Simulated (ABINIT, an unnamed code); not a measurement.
# MgH2O2 (C2): G0W0 with ABINIT, start to end, part 2 of 3

Wanted: ground state, empty states, screening and self-energy for MgH2O2 (C2).

ABINIT 10.8.3; LDA and many-body steps on it, plane waves. Known limits of the many-body steps: not at the basis limit; coarse k mesh.

So far. Step 2 (Ground state): The gap is direct, at Γ.

## 3. Bands along the symmetry lines

Level of this step: DFT, LDA, plane waves, norm-conserving pseudopotentials (ABINIT).

Levels along a band path, at the cheap level, show where the edges lie and whether the meshes to come will hold them.

Input file run.abi:

```
acell 3*1.0 Angstrom
rprim 
  2.757685000000 -1.585117000000 0.000000000000
  2.757685000000 1.585117000000 0.000000000000
  -0.421957000000 0.000000000000 4.872083000000
ntypat 3
znucl 12 1 8
natom 5
typat 1 2 2 3 3
xred 
  0.969525000000 0.030475000000 -0.000000000000
  0.192992000000 0.412424000000 0.592471000000
  0.587576000000 0.807008000000 0.407529000000
  0.283862000000 0.341340000000 0.784642000000
  0.658660000000 0.716138000000 0.215358000000
pp_dirpath "pseudos"
pseudos "Mg.upf, H.upf, O.upf"
ecut 38
iscf -2
irdden 1
kptopt 0
nkpt 76
kpt 
  0.00000000 0.00000000 0.00000000
  -0.04165228 0.04165228 0.00000000
  -0.08330457 0.08330457 0.00000000
  -0.12495685 0.12495685 0.00000000
  -0.16660914 0.16660914 0.00000000
  -0.20826143 0.20826143 0.00000000
  -0.24991371 0.24991371 0.00000000
  -0.29156599 0.29156599 0.00000000
  -0.33321828 0.33321828 0.00000000
  -0.66678172 -0.33321828 0.00000000
  -0.64593400 -0.35406599 0.00000000
  -0.62508629 -0.37491371 0.00000000
  -0.60423857 -0.39576143 0.00000000
  -0.58339086 -0.41660914 0.00000000
  -0.56254315 -0.43745685 0.00000000
  -0.54169543 -0.45830457 0.00000000
  -0.52084771 -0.47915229 0.00000000
  -0.50000000 -0.50000000 0.00000000
  -0.43750000 -0.43750000 0.00000000
  -0.37500000 -0.37500000 0.00000000
  -0.31250000 -0.31250000 0.00000000
  -0.25000000 -0.25000000 0.00000000
  -0.18750000 -0.18750000 0.00000000
  -0.12500000 -0.12500000 0.00000000
  -0.06250000 -0.06250000 0.00000000
  0.00000000 0.00000000 0.00000000
  -0.06250000 -0.06250000 0.06250000
  -0.12500000 -0.12500000 0.12500000
  -0.18750000 -0.18750000 0.18750000
  -0.25000000 -0.25000000 0.25000000
  -0.31250000 -0.31250000 0.31250000
  -0.37500000 -0.37500000 0.37500000
  -0.43750000 -0.43750000 0.43750000
  -0.50000000 -0.50000000 0.50000000
  -0.52185999 -0.47814001 0.50000000
  -0.54371997 -0.45628003 0.50000000
  -0.56557996 -0.43442004 0.50000000
  -0.58743995 -0.41256006 0.50000000
  -0.60929993 -0.39070007 0.50000000
  -0.63115992 -0.36884008 0.50000000
  -0.65301990 -0.34698010 0.50000000
  -0.67487989 -0.32512011 0.50000000
  -0.32512011 0.32512011 0.50000000
  -0.28448010 0.28448010 0.50000000
  -0.24384008 0.24384008 0.50000000
  -0.20320007 0.20320007 0.50000000
  -0.16256006 0.16256006 0.50000000
  -0.12192004 0.12192004 0.50000000
  -0.08128003 0.08128003 0.50000000
  -0.04064001 0.04064001 0.50000000
  0.00000000 0.00000000 0.50000000
  0.00000000 0.00000000 0.43750000
  0.00000000 0.00000000 0.37500000
  0.00000000 0.00000000 0.31250000
  0.00000000 0.00000000 0.25000000
  0.00000000 0.00000000 0.18750000
  0.00000000 0.00000000 0.12500000
  0.00000000 0.00000000 0.06250000
  0.00000000 0.00000000 0.00000000
  -0.50000000 0.00000000 0.50000000
  -0.43750000 0.00000000 0.43750000
  -0.37500000 0.00000000 0.37500000
  -0.31250000 0.00000000 0.31250000
  -0.25000000 0.00000000 0.25000000
  -0.18750000 0.00000000 0.18750000
  -0.12500000 0.00000000 0.12500000
  -0.06250000 0.00000000 0.06250000
  0.00000000 0.00000000 0.00000000
  -0.06250000 0.00000000 0.00000000
  -0.12500000 0.00000000 0.00000000
  -0.18750000 0.00000000 0.00000000
  -0.25000000 0.00000000 0.00000000
  -0.31250000 0.00000000 0.00000000
  -0.37500000 0.00000000 0.00000000
  -0.43750000 0.00000000 0.00000000
  -0.50000000 0.00000000 0.00000000
istwfk *1
nband 19
nbdbuf 2
tolwfr 1e-08
nstep 40
prtwf 0
prtvol 0
indata_prefix "in"
outdata_prefix "out"
tmpdata_prefix "tmp"
```

Run with:

```sh
OMP_NUM_THREADS=1 mpirun -n 4 abinit run.abi > log
```

Numbers of over 12 decimals in the logs are rounded to 6 here.

Output:

```text
.Version 10.8.3 of ABINIT. v10.8.2 released Aug 2026.

 Symmetries : space group C2 (#  5); Bravais mC (1-face-center monocl.)
[... echo of the input left out ...]
== DATASET  1 ==================================================================
-   mpi_nproc: 4, omp_nthreads: 1 (-1 if OMP is not activated)

--- !DatasetInfo
iteration_state: {dtset: 1, }
dimensions: {natom: 5, nkpt: 76, mband: 19, nsppol: 1, nspinor: 1, nspden: 1, mpw: 3247, }
cutoff_energies: {ecut:  38.0, pawecutdg:  -1.0, }
electrons: {nelect:   2.40000000E+01, charge:   0.00000000E+00, occopt:   1.00000000E+00, tsmear:   1.00000000E-02, }

 Real(R)+Recip(G) space primitive vectors, cartesian coordinates (Bohr,Bohr^-1):
 R(1)=  5.2112694 -2.9954370  0.0000000  G(1)=  0.0959459 -0.1669206  0.0083096
 R(2)=  5.2112694  2.9954370  0.0000000  G(2)=  0.0959459  0.1669206  0.0083096
 R(3)= -0.7973832  0.0000000  9.2069025  G(3)=  0.0000000  0.0000000  0.1086142
 Unit cell volume ucvol=  2.8744003E+02 bohr^3
 Angles (23,13,12)=  9.42901162E+01  9.42901162E+01  5.97805679E+01 degrees

 getcut: wavevector=  0.0000  0.0000  0.0000  ngfft=  36  36  54
         ecut(hartree)=     38.000   => boxcut(ratio)=   2.10617

--- Pseudopotential description ------------------------------------------------
- Mg Generated using ONCVPSP code by D. R. Hamann
- 12.00000  10.00000  180309                  znucl, zion, pspdat
12 -1012 1 -1 1510                            pspcod,pspxc,lmax,lloc,mmax
     nproj     2     2     0
  pspatm : epsatm=    9.23542517
         --- l  ekb(1:nproj) -->
             0    2.239033   -0.828749
             1   -6.545315   -2.523783
 pspatm: atomic psp has been read  and splines computed

- H Generated using ONCVPSP code by D. R. Hamann
-  1.00000   1.00000  180309                  znucl, zion, pspdat
12 -1012 1 -1 1180                            pspcod,pspxc,lmax,lloc,mmax
     nproj     2     1     0
  pspatm : epsatm=    0.35439867
         --- l  ekb(1:nproj) -->
             0   -1.665338   -0.519510
             1   -0.275071
 pspatm: atomic psp has been read  and splines computed

- O Generated using ONCVPSP code by D. R. Hamann
-  8.00000   6.00000  201201                  znucl, zion, pspdat
12 -1012 2 -1 926                             pspcod,pspxc,lmax,lloc,mmax
     nproj     2     2     1
  pspatm : epsatm=    6.27558587
         --- l  ekb(1:nproj) -->
[...]
2   -1.033686
 pspatm: atomic psp has been read  and splines computed

--------------------------------------------------------------------------------

================================================================================
 prteigrs : about to open file out_EIG
 Non-SCF case, kpt    1 (  0.00000  0.00000  0.00000), residuals and eigenvalues=
  9.56E-10  6.37E-09  2.28E-09  9.89E-10  1.37E-09  3.41E-09  5.25E-09  7.23E-09
[...]
6.0633E-01
[...]
Non-SCF case, kpt   75 ( -0.43750  0.00000  0.00000), residuals and eigenvalues=
[...]
5.9815E-01
 Non-SCF case, kpt   76 ( -0.50000  0.00000  0.00000), residuals and eigenvalues=
[...]
-1.7902E-01 -1.5587E-01 -9.4530E-02 -6.5706E-02 -3.0796E-02  9.8219E-05
  3.1023E-01  3.4131E-01  3.8782E-01  4.6474E-01  4.8148E-01  5.4352E-01
  5.9647E-01

--- !ResultsGS
iteration_state: {dtset: 1, }
comment   : Summary of ground state results
lattice_vectors:
- [  5.2112694,  -2.9954370,   0.0000000, ]
- [  5.2112694,   2.9954370,   0.0000000, ]
- [ -0.7973832,   0.0000000,   9.2069025, ]
lattice_lengths: [   6.01082,    6.01082,    9.24137, ]
lattice_angles: [ 94.290,  94.290,  59.781, ] # degrees, (23, 13, 12)
lattice_volume:   2.8744003E+02
convergence: {deltae:  0.000E+00, res2:  0.000E+00, residm:  9.942E-09, diffor:  0.000E+00, }
etotal    :  -9.36087301E+01
entropy   :   0.00000000E+00
fermie    :   1.02615148E-02
cartesian_stress_tensor: null
pressure_GPa: null
xred      :
- [  9.6953E-01,   3.0475E-02,   0.0000E+00, Mg]
- [  1.9299E-01,   4.1242E-01,   5.9247E-01,  H]
- [  5.8758E-01,   8.0701E-01,   4.0753E-01,  H]
- [  2.8386E-01,   3.4134E-01,   7.8464E-01,  O]
- [  6.5866E-01,   7.1614E-01,   2.1536E-01,  O]
cartesian_forces: null
force_length_stats: {min: null, max: null, mean: null, }

 Integrated electronic density in atomic spheres:
 ------------------------------------------------
 Atom  Sphere_radius  Integrated_density
[...]
================================================================================

 ----iterations are completed or convergence reached----

 Mean square residual over all n,k,spin=   42.191E-10; max=  99.422E-10
 reduced coordinates (array xred) for    5 atoms
[...]
cartesian coordinates (angstrom) at end:
    1      2.757685    -1.488504     0.000000
    2      1.419549     0.347825     2.886568
    3      3.673864     0.347825     1.985515
    4      1.393025     0.091109     3.822841
    5      3.700388     0.091109     1.049242
 length scales=  1.889726125908  1.889726125908  1.889726125908 bohr
              =  1.000000000000  1.000000000000  1.000000000000 angstroms
 prteigrs : about to open file out_EIG
 Eigenvalues (hartree) for nkpt=  76  k points:
 kpt#   1, nband= 19, wtk=  1.00000, kpt=  0.0000  0.0000  0.0000 (reduced coord)
[...]
kpt#   2, nband= 19, wtk=  1.00000, kpt= -0.0417  0.0417  0.0000 (reduced coord)
[...]
kpt#   3, nband= 19, wtk=  1.00000, kpt= -0.0833  0.0833  0.0000 (reduced coord)
[...]
kpt#  75, nband= 19, wtk=  1.00000, kpt= -0.4375  0.0000  0.0000 (reduced coord)
[...]
0.48576    0.54085    0.59815
 kpt#  76, nband= 19, wtk=  1.00000, kpt= -0.5000  0.0000  0.0000 (reduced coord)
  -2.60252   -1.40630   -1.40596   -1.40514   -0.60975   -0.60373   -0.17902   -0.15587
  -0.09453   -0.06571   -0.03080    0.00010    0.31023    0.34131    0.38782    0.46474
   0.48148    0.54352    0.59647

== END DATASET(S) ==============================================================
================================================================================

 -outvars: echo values of variables after computation  --------
            nband          19
             nkpt          76
          spgroup           5
 [... the other variables as echoed above ...]

 Calculation completed.
```

Numbers from this step:

```yaml
gap: 3.968 eV
k_of_the_valence_top: 0, 0, 0
k_of_the_conduction_bottom: 0, 0, 0
least_direct_gap: 3.968 eV
```

The gap is 3.968 eV, as in the run before at this level.

Electronic bands along the path, in eV, zero at the top of the highest filled band:

| point | band 9 | band 10 | band 11 | band 12 | band 13 | band 14 | band 15 | band 16 |
| --- | --- | --- | --- | --- | --- | --- | --- | --- |
| Γ | -0.54 | -0.51 | -0.04 | 0.00 | 3.97 | 8.43 | 11.63 | 14.63 |
| halfway | -1.91 | -1.63 | -0.88 | -0.30 | 6.31 | 10.27 | 11.45 | 12.18 |
| C | -2.63 | -1.84 | -1.76 | -1.00 | 9.10 | 9.16 | 9.92 | 12.45 |
| jump to C2 | -2.63 | -1.84 | -1.76 | -1.00 | 9.10 | 9.16 | 9.92 | 12.45 |
| halfway | -2.88 | -1.70 | -1.43 | -0.65 | 8.09 | 9.09 | 10.28 | 12.23 |
| Y2 | -2.99 | -1.78 | -1.06 | -0.25 | 7.54 | 8.94 | 10.00 | 12.33 |
| halfway | -1.91 | -1.16 | -0.79 | -0.12 | 5.75 | 9.80 | 11.55 | 11.94 |
| Γ | -0.54 | -0.51 | -0.04 | 0.00 | 3.97 | 8.43 | 11.63 | 14.63 |
| halfway | -1.62 | -1.29 | -0.71 | -0.21 | 6.09 | 9.96 | 10.97 | 12.18 |
| M2 | -2.36 | -1.96 | -0.90 | -0.49 | 8.20 | 8.65 | 11.48 | 12.27 |
| halfway | -2.37 | -1.87 | -1.13 | -0.78 | 8.55 | 8.98 | 11.25 | 12.25 |
| D | -2.28 | -1.62 | -1.24 | -1.15 | 8.98 | 9.08 | 10.15 | 12.19 |
| jump to D2 | -2.28 | -1.62 | -1.24 | -1.15 | 8.98 | 9.08 | 10.15 | 12.19 |
| halfway | -1.34 | -1.28 | -0.76 | -0.45 | 6.68 | 9.71 | 11.17 | 11.98 |
| A | -0.52 | -0.52 | -0.19 | -0.01 | 5.57 | 7.91 | 11.08 | 13.15 |
| halfway | -0.56 | -0.51 | -0.08 | -0.02 | 4.68 | 8.34 | 11.20 | 13.86 |
| Γ | -0.54 | -0.51 | -0.04 | 0.00 | 3.97 | 8.43 | 11.63 | 14.63 |
| jump to L2 | -1.98 | -1.67 | -0.94 | -0.45 | 7.81 | 8.25 | 11.43 | 11.95 |
| halfway | -1.62 | -1.08 | -0.75 | -0.22 | 5.97 | 9.99 | 11.09 | 12.70 |
| Γ | -0.54 | -0.51 | -0.04 | 0.00 | 3.97 | 8.43 | 11.63 | 14.63 |
| halfway | -1.77 | -1.30 | -0.84 | -0.14 | 5.87 | 9.98 | 11.56 | 12.12 |
| V2 | -2.85 | -2.07 | -1.12 | -0.28 | 8.16 | 9.01 | 10.27 | 12.37 |

The electronic bands as a text plot (rows in eV, shown from -8.0 to 10.0 only; labels by their first letter):

```
    9.6 |  +   ++    ++ +     ++++    + +++         +  +    +   +
    8.8 |++    ++++++    ++ ++    ++++++   ++      +    ++ +
    8.1 |     +   ++       +      +++   +    ++++++       +     +
    7.3 |    +      ++           +       +         +           +
    6.6 |   +         ++        +         ++        ++        +
    5.9 |  +            +      +            +++       +      +
    5.1 | +                   +                +       +    +
    4.4 |+               ++ ++                  ++      ++ +
    3.6 |                  +                      +       +
    2.9 |
    2.1 |
    1.4 |
    0.6 |
   -0.1 |*****     ****************       ***********************
   -0.9 |********** *********************************************
   -1.6 |  **************      ************        *****    ****
   -2.4 |    *****    **         ********                     ***
   -3.1 |**       ****   *****                   **     *****   *
   -3.9 |  ***     ******     ***               *     **     ***
   -4.6 |     *****              ***************    **          *
   -5.4 |    **  ******         ***************    ***         **
   -6.1 | ***          ***   ***               **     ***  ****
   -6.9 |*                ***                    **      **
   -7.6 |
         Γ     C|C  Y      Γ       M  D|D     A  Γ|L      Γ     V
```

## 4. Empty states on the mesh, 4×4×2 mesh, 147 bands

The sums over transitions need many empty states on a uniform mesh; this step solves for them.

Input file run.abi:

```
acell 3*1.0 Angstrom
rprim 
  2.757685000000 -1.585117000000 0.000000000000
  2.757685000000 1.585117000000 0.000000000000
  -0.421957000000 0.000000000000 4.872083000000
ntypat 3
znucl 12 1 8
natom 5
typat 1 2 2 3 3
xred 
  0.969525000000 0.030475000000 -0.000000000000
  0.192992000000 0.412424000000 0.592471000000
  0.587576000000 0.807008000000 0.407529000000
  0.283862000000 0.341340000000 0.784642000000
  0.658660000000 0.716138000000 0.215358000000
pp_dirpath "pseudos"
pseudos "Mg.upf, H.upf, O.upf"
ecut 38
ngkpt 4 4 2
nshiftk 1
shiftk 0 0 0
kptopt 1
chksymbreak 0
irdden 1
istwfk *1
nband 147
prtvol 0
optdriver 6
gwr_task "HDIAGO"
paral_kgb 0
occopt 1
indata_prefix "in"
outdata_prefix "out"
tmpdata_prefix "tmp"
```

Output:

```text
[banner, memory and clock lines left out]
.Version 10.8.3 of ABINIT. v10.8.2 released Aug 2026.

 Symmetries : space group C2 (#  5); Bravais mC (1-face-center monocl.)
[... echo of the input left out ...]
== DATASET  1 ==================================================================
-   mpi_nproc: 4, omp_nthreads: 1 (-1 if OMP is not activated)

--- !DatasetInfo
iteration_state: {dtset: 1, }
dimensions: {natom: 5, nkpt: 14, mband: 147, nsppol: 1, nspinor: 1, nspden: 1, mpw: 3246, }
cutoff_energies: {ecut:  38.0, pawecutdg:  -1.0, }
electrons: {nelect:   2.40000000E+01, charge:   0.00000000E+00, occopt:   1.00000000E+00, tsmear:   1.00000000E-02, }

.Using double precision arithmetic; gwpc =  8

- Reading GS density from: in_DEN

--- Pseudopotential description ------------------------------------------------
- Mg Generated using ONCVPSP code by D. R. Hamann
- 12.00000  10.00000  180309                  znucl, zion, pspdat
12 -1012 1 -1 1510                            pspcod,pspxc,lmax,lloc,mmax
     nproj     2     2     0
  pspatm : epsatm=    9.23542517
         --- l  ekb(1:nproj) -->
             0    2.239033   -0.828749
             1   -6.545315   -2.523783
 pspatm: atomic psp has been read  and splines computed

- H Generated using ONCVPSP code by D. R. Hamann
-  1.00000   1.00000  180309                  znucl, zion, pspdat
12 -1012 1 -1 1180                            pspcod,pspxc,lmax,lloc,mmax
     nproj     2     1     0
  pspatm : epsatm=    0.35439867
         --- l  ekb(1:nproj) -->
             0   -1.665338   -0.519510
             1   -0.275071
 pspatm: atomic psp has been read  and splines computed

- O Generated using ONCVPSP code by D. R. Hamann
-  8.00000   6.00000  201201                  znucl, zion, pspdat
12 -1012 2 -1 926                             pspcod,pspxc,lmax,lloc,mmax
     nproj     2     2     1
  pspatm : epsatm=    6.27558587
         --- l  ekb(1:nproj) -->
             0    6.026028    0.816167
             1   -4.798959   -1.172522
             2   -1.033686
 pspatm: atomic psp has been read  and splines computed

   5.39889462E+02                                ecore*ucvol(ha*bohr**3)

 Total charge density [el/Bohr^3]
)     Maximum=    3.3695E+00  at reduced coord.    0.0278    0.0278    0.9815
)     Minimum=    2.2260E-03  at reduced coord.    0.9444    0.0556    0.5000
   Integrated=    2.4000E+01

 === KS gaps after direct diagonalization ===
 Direct band gap semiconductor
 Fundamental gap:     3.968 (eV)
   VBM:     0.279 (eV) at k: [ 0.0000E+00,  0.0000E+00,  0.0000E+00]
   CBM:     4.247 (eV) at k: [ 0.0000E+00,  0.0000E+00,  0.0000E+00]
 Direct gap:         3.968 (eV) at k: [ 0.0000E+00,  0.0000E+00,  0.0000E+00]

== END DATASET(S) ==============================================================

 -outvars: echo values of variables after computation  --------
           etotal      0.0000000000E+00
            nband         147
             nkpt          14
          spgroup           5
 [... the other variables as echoed above ...]

 Calculation completed.
```

This step gave:

| Item | Value |
| --- | --- |
| gap | 3.968 eV |
| k of the valence top | 0, 0, 0 |
| k of the conduction bottom | 0, 0, 0 |
| least direct gap | 3.968 eV |
| k points computed | 14 |
| lowest point of the top converged band, above the valence top | 112.6773 eV |

On this mesh the gap is 3.968 eV.

## 5. Screening, 4×4×2 mesh, 139 bands, screening to 217.7 eV

The RPA dielectric matrix is built and inverted for each q.

This step: RPA screening on LDA, plane waves, norm-conserving pseudopotentials.

run.abi: that of step 4 with these lines changed.

```diff
@@ -23,10 +23,11 @@
 chksymbreak 0
-irdden 1
 istwfk *1
-nband 147
-prtvol 0
-optdriver 6
-gwr_task "HDIAGO"
-paral_kgb 0
 occopt 1
+irdwfk 1
+optdriver 3
+nband 139
+ecuteps 8
+inclvkb 2
+awtr 1
+symchi 1
 indata_prefix "in"
```

Output:

```text
.Version 10.8.3 of ABINIT. v10.8.2 released Aug 2026.

 Symmetries : space group C2 (#  5); Bravais mC (1-face-center monocl.)
[... echo of the input left out ...]
== DATASET  1 ==================================================================
-   mpi_nproc: 4, omp_nthreads: 1 (-1 if OMP is not activated)

--- !DatasetInfo
iteration_state: {dtset: 1, }
dimensions: {natom: 5, nkpt: 14, mband: 139, nsppol: 1, nspinor: 1, nspden: 1, mpw: 3246, }
cutoff_energies: {ecut:  38.0, pawecutdg:  -1.0, }
electrons: {nelect:   2.40000000E+01, charge:   0.00000000E+00, occopt:   1.00000000E+00, tsmear:   1.00000000E-02, }

 SCREENING: Calculation of the susceptibility and dielectric matrices

 Based on a program developped by R.W. Godby, V. Olevano, G. Onida, and L. Reining.
 Incorporated in ABINIT by V. Olevano, G.-M. Rignanese, and M. Torrent.
.Using double precision arithmetic ; gwpc =  8

[... cell and pseudopotentials left out ...]
--------------------------------------------------------------------------------

 ==== K-mesh for the wavefunctions ====
 Number of points in the irreducible wedge :    14
[... list of points left out ...]
 Together with  2 symmetry operations and time-reversal symmetry
 yields    32 points in the full Brillouin Zone.

 ==== Q-mesh for the screening function ====
 Number of points in the irreducible wedge :    14
[... list of points left out ...]
 Together with  2 symmetry operations and time-reversal symmetry
 yields    32 points in the full Brillouin Zone.

 setmesh: FFT mesh size selected  =    25x   25x   40
          total number of points  =        25000

 vcoul_init : cutoff-mode = AUXILIARY_FUNCTION
 q-points for optical limit:   1
     1)      0.000010    0.000020    0.000030

- screening: taking advantage of time-reversal symmetry
- Maximum band index for partially occupied states nbvw = 12
- Remaining bands to be divided among processors   nbcw = 127
- Number of bands treated by each node ~31

 Number of electrons calculated from density =   24.0000; Expected =   24.0000
 average of density, n =  0.083496
 r_s =    1.4193
 omega_plasma =   27.8732 [eV]

 calculating chi0 at frequencies [eV] :
  1    0.000000E+00    0.000000E+00
  2    0.000000E+00    2.787325E+01

--------------------------------------------------------------------------------
  q-point number  1        q = ( 0.000000, 0.000000, 0.000000) [r.l.u.]
--------------------------------------------------------------------------------
[... chi0 elements left out ...]
 For q-point:  0.000010 0.000020 0.000030
  dielectric constant =   2.5953
  dielectric constant without local fields =   2.8322

  Average fulfillment of the sum rule on Im[epsilon] for q-point    1 :     70.42  [%]
[... wings left out ...]
  q-point number  2        q = ( 0.250000, 0.000000, 0.000000) [r.l.u.]
--------------------------------------------------------------------------------
[... chi0 elements left out ...]
  Average fulfillment of the sum rule on Im[epsilon] for q-point    2 :     77.05  [%]

 [... 12 further q-points ...]
```

This step gave:

```
ε∞ with local fields, on this mesh, along the program's q direction : 2.595
the same without local fields                                       : 2.832
plasma frequency                                                    : 27.87 eV
plane waves in the screening matrix                                 : 303
```

Local fields lower ε∞ by 8 %. On a Γ-centred mesh this coarse the value itself is usually too large, while a short band sum pulls it down.

(Part 2 of 3 ends here.)

[Paths, hosts, dates, memory and timing lines, banners, echoed tables and standing remarks are left out of the program output.]

[Logs are printed without paths, hosts, clocks, repeated set-up lines and the standing remarks that a program may print on its own settings, such as how far it seeks lower states.]

[Runs of the session that timed out or met a known fault of the program may be left out.]

[Hosts, paths, dates, database ids (printed as entryN), source tags and the programs' standing remarks are cut or masked in the printed files.]

[G0W0 gaps are taken among the corrected bands and points alone; a level outside them can change the order at an edge.]

[Where the unnamed code stands beside ABINIT at settings called matched, ABINIT's density can come from a denser mesh and the files from another edition; pairs whose starting gaps differed by over 0.03 eV were left out, so agreement reads better than it is.]
